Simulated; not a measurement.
# Direct or indirect: BeS (F-43m)

```
CELL_PARAMETERS angstrom
0.00000 2.42500 2.42500
2.42500 0.00000 2.42500
2.42500 2.42500 0.00000
ATOMIC_POSITIONS crystal
S 0.75000 0.75000 0.75000
Be 0.00000 0.00000 0.00000
```

Method: PBE, independent particles, without spin-orbit coupling, line width 0.15 eV (Gaussian). The band structure gives a fundamental gap of 3.11 eV. The spectrum of vertical transitions near the edge:

```tsv
E (eV)	Im ε, E ∥ xyz
2.64	0.00
2.82	0.00
3.00	0.00
3.18	0.00
3.36	0.00
3.54	0.00
3.72	0.00
3.90	0.00
4.08	0.00
4.26	0.00
4.44	0.00
4.62	0.00
4.80	0.00
4.98	0.00
5.16	0.00
5.34	0.01
5.52	0.54
5.70	3.04
5.88	6.65
6.06	10.35
6.24	12.52
6.42	14.84
6.60	18.25
6.78	22.13
```

Q: Is the gap direct or indirect, and about where do vertical transitions set in?

A: Indirect, by the band path, whose least direct gap is 5.65 eV. The curves fit this: they stay near zero above 3.11 eV and rise only from about 5.7 eV, though a forbidden direct transition would look alike. Lines are broadened by 0.15 eV, which spreads the edge, and phonons, which would give weak absorption from the fundamental gap up, are left out.

What the underlying runs cost (PBE, BeS, 2 atoms, k-mesh 8×8×8, cutoff 420 eV), all on 4 threads of Arm Neoverse V1, shared host:

| run | dense mesh | wall time |
| --- | --- | --- |
| SCF and bands | – | 0.62 s |
| SCF and optical response | 12×12×12 | 3.9 s |

[Logs are printed without paths, hosts, clocks, repeated set-up lines and the standing remarks that a program may print on its own settings, such as how far it seeks lower states.]
